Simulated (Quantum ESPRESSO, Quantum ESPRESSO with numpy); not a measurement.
# MgO (Periclase): Seebeck coefficient, 600 K against p-type doping, fitted and tested on a withheld row

The database entry behind the starting cell differs from later determinations by our own check (about 0.1 % long), so it need not match the best structure at ambient conditions.

System: MgO (Periclase), 1 Mg and 1 O in the cell, space group Fm-3m. Cell as run: a = 2.982, b = 2.982, c = 2.982 Å, angles 60.0, 60.0, 60.0°, 2 atoms. From the study “Band extrema and thermoelectric coefficients of MgO (Periclase)”.

Method: DFT PBEsol, scalar-relativistic, plane waves, PseudoDojo norm-conserving pseudopotentials (Quantum ESPRESSO 7.5). Settings shared by all rows: cutoff 84 Ry. Semilocal functionals usually give gaps that are too small, and light masses that are too light along with them. Without spin–orbit coupling the valence top is threefold; the coupling would split off one band and change the heavy-hole masses.

Mean of the diagonal.

The table, with one value held back:

```tsv
p-type doping (cm⁻³)	Seebeck coefficient, 600 K (μV/K)
1.000e17	999.7
1.000e18	?
3.000e18	706.7
1.000e19	603.0
3.000e19	508.5
1.000e20	405.4
3.000e20	312.5
1.000e21	215.0
```

**Question.** Fit the rows given and predict the Seebeck coefficient, 600 K at p-type doping = 1.000e18 cm⁻³.

**Law.** For a non-degenerate semiconductor the Seebeck coefficient moves by (k/e) ln 10 = 198 μV/K for each decade of carriers, a straight line in log10 n. Only rows with |S| over 200 μV/K (a picked bound, near the onset of degeneracy) and past any maximum of |S| are used. In symbols, S = c0 + c1 log10 n, with Seebeck coefficient, 600 K in μV/K.

**Fit.** Least squares on 7 rows: the means are 19.3473 for log10 n and 535.829 for the value; the sums about the means are Sxx = 10.8383 and Sxy = -2132.09. So c1 = Sxy/Sxx = -196.717 and c0 = 535.829 − c1 × 19.3473 = 4341.77.

```tsv
p-type doping (cm⁻³)	log10 n	computed	fit	computed − fit
1.000e17	17	999.7	997.58	2.12
3.000e18	18.477	706.7	707.03	-0.33
1.000e19	19	603.0	604.15	-1.15
3.000e19	19.477	508.5	510.31	-1.81
1.000e20	20	405.4	407.43	-2.03
3.000e20	20.477	312.5	313.60	-1.10
1.000e21	21	215.0	210.71	4.29
```

The slope is -197 μV/K a decade, 99 % of the non-degenerate 198.

**Prediction.** At p-type doping = 1.000e18 cm⁻³, log10 n = 18, so the law predicts 800.86 μV/K. The computed value is 801.3 μV/K, 0.44 above the prediction (0.1 % of it). The row lies between fitted rows, so this is an interpolation. The miss is smaller than the rms residual of the fit, 2.17.

Measured cost of this study's runs, whether or not they are used above (Quantum ESPRESSO's pw.x, PBEsol, MgO, 2 atoms, cutoff 84 Ry), all on 8 MPI ranks of Arm Neoverse V2, shared host:

| run | k-mesh | dense mesh | wall time |
| --- | --- | --- | --- |
| SCF | 8×8×8 | – | 1.7 s |
| SCF | 10×10×10 | – | 2.6 s |
| states at fixed density | 24×24×24 | 24×24×24 | 9.6 s |
| bands at fixed density | – | – | 3.2 s |

Each time is that of one step. Some steps read the files of earlier runs, which need not all be listed here.

[Launcher and loader lines and one remark on files are left out of these logs.]

[Logs are printed without paths, hosts, clocks, repeated set-up lines and the standing remarks that a program may print on its own settings, such as how far it seeks lower states.]

[Hosts, paths, dates, database ids (printed as entryN), source tags and the programs' standing remarks are cut or masked in the printed files.]
